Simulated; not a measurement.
**Ge_Ga in GaN (P6_3mc), charge +1**

Wanted: the geometry of Ge_Ga at charge +1 in GaN (P6_3mc), and the states that it brings. We take a cell of 72 host atoms with 1 Ga taken out and 1 Ge put in.

Program: an electronic-structure code. Level of theory: plane-wave PAW DFT, r2SCAN; relaxation and single points of a defect supercell at fixed charge in a uniform background. Results are calculated unless marked as measured.

## Step 1: Set-up

The cell holds 72 atoms: 35 Ga, 36 N and 1 Ge. Its edges and angles: a = 9.550 Å, b = 9.550 Å, c = 10.368 Å, α = 90.0°, β = 90.0°, γ = 120.0°. It derives from GaN (space group P6_3mc). Nearest the centre at fractional (0.444, 0.556, 0.500): Ge34 at 0.00 Å, N11 at 1.95 Å, N43 at 1.95 Å, N35 at 1.95 Å, N40 at 1.95 Å, Ga9 at 3.18 Å, Ga13 at 3.18 Å, Ga41 at 3.18 Å. The cell carries charge +1.

Coordinates:

```xyz
72
Lattice="9.5498 0.0000 0.0000 -4.7749 8.2704 0.0000 0.0000 0.0000 10.3677" Properties=species:S:1:pos:R:3 pbc="T T T"
Ga    1.5916    0.9189    2.5873
Ga    0.0000    1.8379    5.1792
N     1.5916    0.9189    4.5405
N     0.0000    1.8379    1.9486
Ga    1.5916    0.9189    7.7711
Ga    0.0000    1.8379   10.3630
N     1.5916    0.9189    9.7243
N     0.0000    1.8379    7.1324
Ga    0.0000    3.6757    2.5873
Ga   -1.5916    4.5947    5.1792
N     0.0000    3.6757    4.5405
N    -1.5916    4.5947    1.9486
Ga    0.0000    3.6757    7.7711
Ga   -1.5916    4.5947   10.3630
N     0.0000    3.6757    9.7243
N    -1.5916    4.5947    7.1324
Ga   -1.5916    6.4325    2.5873
Ga   -3.1833    7.3515    5.1792
N    -1.5916    6.4325    4.5405
N    -3.1833    7.3515    1.9486
Ga   -1.5916    6.4325    7.7711
Ga   -3.1833    7.3515   10.3630
N    -1.5916    6.4325    9.7243
N    -3.1833    7.3515    7.1324
Ga    4.7749    0.9189    2.5873
Ga    3.1833    1.8379    5.1792
N     4.7749    0.9189    4.5405
N     3.1833    1.8379    1.9486
Ga    4.7749    0.9189    7.7711
Ga    3.1833    1.8379   10.3630
N     4.7749    0.9189    9.7243
N     3.1833    1.8379    7.1324
Ga    3.1833    3.6757    2.5873
Ge    1.5916    4.5947    5.1792
N     3.1833    3.6757    4.5405
N     1.5916    4.5947    1.9486
Ga    3.1833    3.6757    7.7711
Ga    1.5916    4.5947   10.3630
N     3.1833    3.6757    9.7243
N     1.5916    4.5947    7.1324
Ga    1.5916    6.4325    2.5873
Ga    0.0000    7.3515    5.1792
N     1.5916    6.4325    4.5405
N     0.0000    7.3515    1.9486
Ga    1.5916    6.4325    7.7711
Ga    0.0000    7.3515   10.3630
N     1.5916    6.4325    9.7243
N     0.0000    7.3515    7.1324
Ga    7.9582    0.9189    2.5873
Ga    6.3665    1.8379    5.1792
N     7.9582    0.9189    4.5405
N     6.3665    1.8379    1.9486
Ga    7.9582    0.9189    7.7711
Ga    6.3665    1.8379   10.3630
N     7.9582    0.9189    9.7243
N     6.3665    1.8379    7.1324
Ga    6.3665    3.6757    2.5873
Ga    4.7749    4.5947    5.1792
N     6.3665    3.6757    4.5405
N     4.7749    4.5947    1.9486
Ga    6.3665    3.6757    7.7711
Ga    4.7749    4.5947   10.3630
N     6.3665    3.6757    9.7243
N     4.7749    4.5947    7.1324
Ga    4.7749    6.4325    2.5873
Ga    3.1833    7.3515    5.1792
N     4.7749    6.4325    4.5405
N     3.1833    7.3515    1.9486
Ga    4.7749    6.4325    7.7711
Ga    3.1833    7.3515   10.3630
N     4.7749    6.4325    9.7243
N     3.1833    7.3515    7.1324
```

Known beforehand: the electronic dielectric constant, (5.83, 5.83, 6.02), and the static one, (10.10, 10.10, 11.19), computed on the host (DFPT, PBEsol, on the r2SCAN cell), and a cell off the functional's own equilibrium shifts the ionic part.

The cell's shortest repeat is 9.5 Å.

## Step 2: Relaxing the atoms, r2SCAN

Each atom starts 0.05 Å or so off its site in a random direction: a symmetric start keeps its symmetry, and would miss off-centre moves and Jahn–Teller distortions. Forces are taken at one point at (¼, ¼, ¼). The cell holds 1 electron fewer than the neutral one, with a uniform background that keeps it neutral on the whole.

qp1.relax/input.yaml reads:

```yaml
crystal:
  lattice:
    - [3.18327254, 0.0, 0.0]
    - [-1.59163627, 2.75679489, 0.0]
    - [0.0, 0.0, 5.18383161]
  atoms:
    - { symbol: Ga, position: [0.66666667, 0.33333333, 0.49910624] }
    - { symbol: Ga, position: [0.33333333, 0.66666667, 0.99910624] }
    - { symbol: "N", position: [0.66666667, 0.33333333, 0.87589376] }
    - { symbol: "N", position: [0.33333333, 0.66666667, 0.37589376] }
  supercell: [3, 3, 2]
  defects: [{ substitution: { at: 33, symbol: Ge } }]
total_charge: 1
basis:
  ecutwfc: 500
  xc_grid: 2
hamiltonian:
  xc: r2scan
  pseudopotentials: { kind: paw, paw: { folder: soft_1 } }
kpoints:
  mp_grid: { grid: [1, 1, 1], shift: [0.25, 0.25, 0.25] }
scf:
  occupations: { method: fixed }
  max_iter: 60
output:
  forces: true
  charged_corrections: { epsilon: [5.83, 5.83, 6.02], static_epsilon: [10.1, 10.1, 11.19] }
relax:
  f_tol: 0.02
  max_steps: 80
  random_displacement: { amplitude: 0.05, seed: 7930 }
checkpoint:
  write: "../qp1.relax.run"
  compress: false
  write_wavefunctions: true
  write_every: 100000
```

The run is started by

```
$ dft run input.yaml --threads 4 --pin off --max-ram 15073MiB --backend cpu --events-out ev --progress --plain --runs-dir out
```

Numbers of over 12 decimals in the logs are rounded to 6 here.

Log:

```text
[... repeated set-up lines and file paths are left out, and long positions are rounded to six places ...]
Engine: dft, aarch64-unknown-linux-gnu
Pseudopotentials: kind: paw
Pseudopotential: Ga, paw, valence charge 13, recommended cutoff 500 eV (meta_gga), soft_1/Ga.paw
Pseudopotential: N, paw, valence charge 5, recommended cutoff 500 eV (meta_gga), soft_1/N.paw
Pseudopotential: Ge, paw, valence charge 14, recommended cutoff 500 eV (meta_gga), soft_1/Ge.paw
Functional definition: r2SCAN
  parameter k0 = 0.174
  parameter k1 = 0.065
  parameter a1 = 4.9479
  exchange = r2scan_x(k0 = k0, k1 = k1, a1 = a1)
  correlation = r2scan_c
Crystal: 72 atoms, lattice volume = 818.845 Å³
Basis set: ecut = 500 eV, 20899 PW (Γ), exchange–correlation on 144×144×160 points (8 copies of the dense FFT grid, shifted against one another)
Bands: 396, of which v1, the nominal top of the filled ones, is band 324 counted from 1 (323 counted from 0)
Symmetry: 1 space group operations
k-points: 1
Non-local potential: Ga, projectors of the file, l = 0: 2, l = 1: 2, l = 2: 3, l = 3: 1
Non-local potential: N, projectors of the file, l = 0: 2, l = 1: 2, l = 2: 1
Non-local potential: Ge, projectors of the file, l = 0: 2, l = 1: 2, l = 2: 3, l = 3: 1
PAW form: soft (Blöchl's): semilocal exchange-correlation on the pseudo side does not see the compensation charge
PAW frozen core: Ga, regenerated for the run's functional (the file was generated under x = pbe(κ = 0.804, μ = 0.219515), c = pbe(β = 0.066725))
PAW frozen core: N, regenerated for the run's functional (the file was generated under x = pbe(κ = 0.804, μ = 0.219515), c = pbe(β = 0.066725))
PAW frozen core: Ge, regenerated for the run's functional (the file was generated under x = pbe(κ = 0.804, μ = 0.219515), c = pbe(β = 0.066725))
PAW one-centre angular grid: Ga, 590 points (default); XC on 160 Gauss nodes
PAW one-centre angular grid: N, 302 points (default); XC on 160 Gauss nodes
PAW one-centre angular grid: Ge, 590 points (default); XC on 160 Gauss nodes
Initial density: superposition of atomic densities (chi_scale 0.1, normalization cell, long waves kept (reshape's long-wave potential 0.10 eV rms))
Initial wavefunctions: pseudopotential atomic-orbital guess
Functional: x = r2scan, c = r2scan; τ floored in thin density (d = 2e-4 eV/Å³)
SCF iter   1: F=—  HF=-150892.695999 eV  |F-HF|=—  |Δ(HF+E_count)|=         —  Δρ=1.20e-1  dr2=9.48e1  dr2_τ=1.02e1  ethr=3.10e-3  ⟨swp⟩=4.0  Hψ=1341  notcnv=0  defer=68
preconditioner: auto → Resta (q_TF=auto, 2.624 Å⁻¹)  ε∞=4.3  [insulator: Δε(μ)=4.505 eV  Ē_g=18.158 eV  n_scr=236 (ndim 8)  ℏωp=33.0 eV  f_vac=0.000  ε∞_Penn≈4.3]
SCF iter   2: F=—  HF=-150871.869226 eV  |F-HF|=—  |Δ(HF+E_count)|=    2.08e1  Δρ=5.28e-2  dr2=1.32e1  dr2_τ=1.35e0  ethr=3.10e-3  ⟨swp⟩=3.0  Hψ=759  notcnv=0  defer=70
SCF iter   3: F=—  HF=-150872.741738 eV  |F-HF|=—  |Δ(HF+E_count)|=   8.73e-1  Δρ=1.81e-2  dr2=2.12e0  dr2_τ=1.41e-1  ethr=2.03e-3  ⟨swp⟩=2.0  Hψ=435  notcnv=0  defer=69
SCF iter   4: F=—  HF=-150872.598694 eV  |F-HF|=—  |Δ(HF+E_count)|=   1.43e-1  Δρ=4.00e-3  dr2=8.37e-2  dr2_τ=3.85e-3  ethr=3.27e-4  ⟨swp⟩=4.0  Hψ=658  notcnv=0  defer=70
SCF iter   5: F=—  HF=-150872.653473 eV  |F-HF|=—  |Δ(HF+E_count)|=   5.48e-2  Δρ=1.48e-3  dr2=1.63e-2  dr2_τ=1.26e-3  ethr=1.29e-5  ⟨swp⟩=3.0  Hψ=760  notcnv=0  defer=70
SCF iter   6: F=—  HF=-150872.642004 eV  |F-HF|=—  |Δ(HF+E_count)|=   1.15e-2  Δρ=3.54e-4  dr2=1.13e-3  dr2_τ=4.19e-5  ethr=2.51e-6  ⟨swp⟩=3.0  Hψ=657  notcnv=0  defer=70
SCF iter   7: F=—  HF=-150872.642883 eV  |F-HF|=—  |Δ(HF+E_count)|=   8.79e-4  Δρ=1.32e-4  dr2=1.16e-4  dr2_τ=1.03e-5  ethr=1.75e-7  ⟨swp⟩=2.0  Hψ=647  notcnv=0  defer=70
SCF iter   8: F=—  HF=-150872.642905 eV  |F-HF|=—  |Δ(HF+E_count)|=   2.23e-5  Δρ=6.15e-5  dr2=2.95e-5  dr2_τ=1.45e-6  ethr=1.79e-8  ⟨swp⟩=2.0  Hψ=653  notcnv=0  defer=70
SCF iter   9: F=-150872.642905 eV  HF=-150872.642907 eV  |F-HF|=2.42e-6  |Δ(HF+E_count)|=   2.62e-6  Δρ=2.09e-5  dr2=3.69e-6  dr2_τ=3.23e-7  ethr=1.54e-9  ⟨swp⟩=4.0  Hψ=1097  notcnv=0
SCF 1 converged in 9 iterations: F = -150872.642905 eV  dr2 = 3.69e-6
  greatest PAW one-centre occupation: 0.998 electrons in one spin orbital (limit 2), on the Ge atom at site 33 (counted from 0), in its partial waves of l = 2
relax step   1: F+E_penalty+E_count = -150872.64290503 eV  Δ(F+E_penalty+E_count) = +0.000e0 eV  max|allowed force component| = 2.506e0 eV/Å  Δτ_max = 0.0000 Å  (9 SCF iters, dr2 threshold 1.00e-5 eV, accepted)
[... the SCF cycles and remarks between the steps are left out from here to the last step ...]
relax step   2: F+E_penalty+E_count = -150874.11186566 eV  Δ(F+E_penalty+E_count) = -1.469e0 eV  max|allowed force component| = 1.272e0 eV/Å  Δτ_max = 0.0577 Å  (6 SCF iters, dr2 threshold 1.00e-4 eV, accepted)
relax step   3: F+E_penalty+E_count = -150874.59013988 eV  Δ(F+E_penalty+E_count) = -4.783e-1 eV  max|allowed force component| = 5.172e-2 eV/Å  Δτ_max = 0.0493 Å  (6 SCF iters, dr2 threshold 1.00e-4 eV, accepted)
relax step   4: F+E_penalty+E_count = -150874.59014785 eV  Δ(F+E_penalty+E_count) = -7.974e-6 eV  max|allowed force component| = 5.147e-2 eV/Å  Δτ_max = 0.0000 Å  (4 SCF iters, accepted)
SCF iter   1: F=—  HF=-150874.590125 eV  |F-HF|=—  |Δ(HF+E_count)|=         —  Δρ=6.56e-4  dr2=1.45e-3  dr2_τ=3.19e-3  ethr=3.05e-6  ⟨swp⟩=4.0  Hψ=890  notcnv=0  defer=70
SCF iter   2: F=—  HF=-150874.591054 eV  |F-HF|=—  |Δ(HF+E_count)|=   9.29e-4  Δρ=3.37e-4  dr2=3.41e-4  dr2_τ=5.67e-6  ethr=2.23e-7  ⟨swp⟩=2.0  Hψ=735  notcnv=0  defer=70
SCF iter   3: F=—  HF=-150874.591056 eV  |F-HF|=—  |Δ(HF+E_count)|=   1.80e-6  Δρ=5.27e-5  dr2=2.61e-5  dr2_τ=2.61e-6  ethr=5.26e-8  ⟨swp⟩=2.0  Hψ=654  notcnv=0  defer=66
SCF iter   4: F=—  HF=-150874.591569 eV  |F-HF|=—  |Δ(HF+E_count)|=   5.13e-4  Δρ=2.78e-5  dr2=5.48e-6  dr2_τ=8.69e-7  ethr=4.03e-9  ⟨swp⟩=2.0  Hψ=654  notcnv=0  defer=66
SCF iter   5: F=—  HF=-150874.591569 eV  |F-HF|=—  |Δ(HF+E_count)|=   1.55e-7  Δρ=8.49e-6  dr2=6.12e-7  dr2_τ=2.43e-8  ethr=8.46e-10  ⟨swp⟩=2.0  Hψ=654  notcnv=0  defer=66
SCF iter   6: F=-150874.591569 eV  HF=-150874.591569 eV  |F-HF|=8.21e-8  |Δ(HF+E_count)|=   8.98e-8  Δρ=3.16e-6  dr2=6.34e-8  dr2_τ=5.97e-9  ethr=1.54e-11  ⟨swp⟩=4.0  Hψ=1295  notcnv=0
SCF 5 converged in 6 iterations: F = -150874.591569 eV  dr2 = 6.34e-8
relax step   5: F+E_penalty+E_count = -150874.59156899 eV  Δ(F+E_penalty+E_count) = -1.421e-3 eV  max|allowed force component| = 1.461e-2 eV/Å  Δτ_max = 0.0048 Å  (6 SCF iters, accepted)
NSCF: frozen V_eff on 1 k-points
the band table was solved once a step of the walk had ended and its energy, with any forces and stress, was formed, with the checks that follow a solve (1671 applications of the Hamiltonian). They found nothing against the state; [...]
iter 1 solved again at ethr=9.77e-12 eV; its pass at ethr=3.10e-3 eV (dr2=6.33e-8 eV) is discarded
SCF iter   1: F=—  HF=-150874.591569 eV  |F-HF|=—  |Δ(HF+E_count)|=         —  Δρ=3.16e-6  dr2=6.35e-8  dr2_τ=5.96e-9  ethr=9.77e-12  ⟨swp⟩=1.0  Hψ=1101  notcnv=0
SCF iter   2: F=-150874.591569 eV  HF=-150874.591569 eV  |F-HF|=5.62e-9  |Δ(HF+E_count)|=   2.16e-8  Δρ=1.29e-6  dr2=1.32e-8  dr2_τ=9.85e-10  ethr=9.77e-12  ⟨swp⟩=4.0  Hψ=1167  notcnv=0
SCF 6 converged in 2 iterations: F = -150874.591569 eV  dr2 = 1.32e-8
NSCF: frozen V_eff on 1 k-points
the band table was solved once a step of the walk had ended and its energy, with any forces and stress, was formed, with the checks that follow a solve (1123 applications of the Hamiltonian). They found nothing against the state; [...]
SCF converged after 2 iterations
Free energy (F): -150874.591569 eV
Harris-Foulkes:  -150874.591569 eV  (|F-HF|=5.62e-9)
Internal energy: -150874.591569 eV  (E = F + TS)
E sigma→0 (E₀):  -150874.591569 eV
Fermi energy:    9.176227 eV
--- Per-component energies (eV) ---
  E_band       = -639.044963
  E_kinetic    = 8620.929156
  E_local      = -51640.361296  (includes V_loc(G=0)·N_el)
  E_nonlocal   = -1598.494382
  E_hartree    = 32450.894621
  E_xc         = -4168.780108
  E_vxc        = -5036.743669  (∫ρ·V_xc dr)
  E_paw        = -77112.454459  (= ΣΔE_a)
  E_vpaw       = -16160.602651  (= ΣTr[D̂ρ^β])
  E_aug_tail   = 0.000839  (compensation charges beyond the density's cutoff)
  E_vtau       = 274.439178  (kinetic-family band-sum trace: ∫τ·v_τ [+ j·A + Jᵃ·Aᵃ] dr)
  E_ewald      = -57401.318560
  E_core_change = -25.007380  (= ΣΔE_core)
  E_smearing   = -0.000000  (= −TS)
  E_closure    = -0.000000  (closes the sum)
  E_deformation_potential = 18.115154  (in the stress; not in F)
  Σ components = -150874.591569   (vs F -150874.591569, Δ=0.00e0)
--- Forces (eV/Å), atoms counted from 1 ---
  atom   1  Ga    -0.00062333     0.00154399     0.00535978
  atom   2  Ga     0.00941362     0.00949900     0.00751648
  [... 6 atoms left out ...]
  atom   9  Ga     0.00612959     0.00883586     0.00602015
  [... 1 atom left out ...]
  atom  11  N     -0.00948819    -0.01110511    -0.00441150
  [... 1 atom left out ...]
  atom  13  Ga    -0.01460971    -0.00910247    -0.00082967
  [... 19 atoms left out ...]
  atom  33  Ga    -0.00860713     0.00868849     0.01153956
  atom  34  Ge    -0.00049289     0.00191614     0.01187819
  atom  35  N      0.00772620    -0.01145846    -0.00733083
  [... 4 atoms left out ...]
  atom  40  N      0.00245996     0.00371349    -0.00980366
  atom  41  Ga    -0.00154349    -0.01349843     0.00821597
  [... 1 atom left out ...]
  atom  43  N     -0.00217372     0.00777803    -0.00117879
  [... 1 atom left out ...]
  atom  45  Ga    -0.00036413     0.00295882     0.00278103
  [... 27 atoms left out ...]
  max |Σ_I F_I| component: 7.87e-3 eV/Å
--- Charged-cell corrections in eV (Makov–Payne, q = +1.000 e, ε = [10.100, 10.100, 11.190]) ---
  F (periodic)     = -150874.591569  (uncorrected; the corrections below are reported, never added to it)
  E_corr1          = +0.209877  (monopole, q²α_M/2ε̄L, of the cell on which ε is isotropic)
  F Makov-Payne    = -150874.381692  (F + E_corr1; no measured alignment; for a localised charge, not one spread in a band: unchecked)
  no potential alignment in this run, which stands beside a crystal: run the host's input off dft write-host-input, and read the two finished runs by dft place-levels (neither reads a slab, a wire or a sheet, whose cell leaves a vacuum)
--- Band table (eV) ---
  k-point 0: bands = ["-15.4853", "-15.4820", "-15.4812", "-15.3684", [... 388 left out ...] "18.5122", "18.5281", "18.6461", "18.8342"]
--- Relaxed structure (5 steps of the walk, 5 accepted, 0 SCFs on fresh bases) ---
  F+E_penalty+E_count = -150874.59156899 eV   max|allowed force component| = 1.461e-2 eV/Å
  atoms:
    - { symbol: Ga, position: [0.221693, 0.110227, 0.248894] }
    - { symbol: Ga, position: [0.109608, 0.219502, 0.500249] }
    [... 6 atoms left out ...]
    - { symbol: Ga, position: [0.222248, 0.443990, 0.247090] }
    [... 1 atom left out ...]
    - { symbol: N, position: [0.228574, 0.447732, 0.439645] }
    [... 1 atom left out ...]
    - { symbol: Ga, position: [0.219430, 0.442602, 0.749323] }
    [... 19 atoms left out ...]
    - { symbol: Ga, position: [0.554997, 0.444057, 0.247077] }
    - { symbol: Ge, position: [0.443747, 0.555293, 0.499295] }
    - { symbol: N, position: [0.551355, 0.447746, 0.439665] }
    [... 4 atoms left out ...]
    - { symbol: N, position: [0.444047, 0.554989, 0.681543] }
    - { symbol: Ga, position: [0.555054, 0.776832, 0.247041] }
    [... 1 atom left out ...]
    - { symbol: N, position: [0.551316, 0.770468, 0.439614] }
    [... 1 atom left out ...]
    - { symbol: Ga, position: [0.556524, 0.779725, 0.749305] }
    [... 27 atoms left out ...]
```

The job ended after 2.3 min (4 threads of Arm Neoverse V2, shared host; peak memory 2.8 GiB).

Relaxation path:

| step | energy less that of the first step (eV) | largest force component (eV/Å) |
| --- | --- | --- |
| 1 | 0.0000 | 2.5055 |
| 2 | -1.4690 | 1.2723 |
| 3 | -1.9472 | 0.0517 |
| 4 | -1.9472 | 0.0515 |
| 5 | -1.9487 | 0.0146 |

The atoms that moved most (Å, from the sites as typed, ahead of the random displacement, the mean shift of all atoms taken out):

| atom | dx | dy | dz | length |
| --- | --- | --- | --- | --- |
| N40 | 0.002 | -0.001 | -0.065 | 0.065 |
| N35 | -0.053 | 0.031 | 0.019 | 0.064 |
| N11 | 0.048 | 0.031 | 0.019 | 0.060 |
| N43 | -0.002 | -0.057 | 0.019 | 0.060 |
| Ga41 | 0.003 | -0.004 | -0.024 | 0.025 |
| Ga42 | -0.022 | 0.007 | 0.009 | 0.025 |
| Ga10 | -0.017 | 0.016 | 0.009 | 0.025 |
| Ga9 | 0.006 | 0.000 | -0.024 | 0.025 |

The largest force component ends at 0.0146 eV/Å, within the tolerance of 0.02 eV/Å. The energy fell by 1.95 eV, counted from the randomly displaced start.

Neighbours of Ge34 at the end:

| atom | distance (Å) |
| --- | --- |
| N35 | 1.884 |
| N11 | 1.884 |
| N43 | 1.884 |
| N40 | 1.889 |
| Ga13 | 3.188 |
| Ga45 | 3.188 |
| Ga9 | 3.193 |
| Ga37 | 3.193 |
| Ga41 | 3.193 |
| Ga26 | 3.197 |
| Ga58 | 3.197 |
| Ga33 | 3.197 |
| Ga66 | 3.198 |
| Ga10 | 3.198 |
| Ga42 | 3.198 |
| Ga2 | 3.199 |

(Continued in part 2 of 2.)

[Logs are printed without paths, hosts, clocks, repeated set-up lines and the standing remarks that a program may print on its own settings, such as how far it seeks lower states.]

[Hosts, paths, dates, database ids (printed as entryN), source tags and the programs' standing remarks are cut or masked in the printed files.]

[A defect's name tells the site on which it was built; relaxed atoms can leave that site.]

[For some hosts the program warned that the k-mesh of the response run may be too coarse for force constants and the static dielectric constant; such warnings are not shown here.]
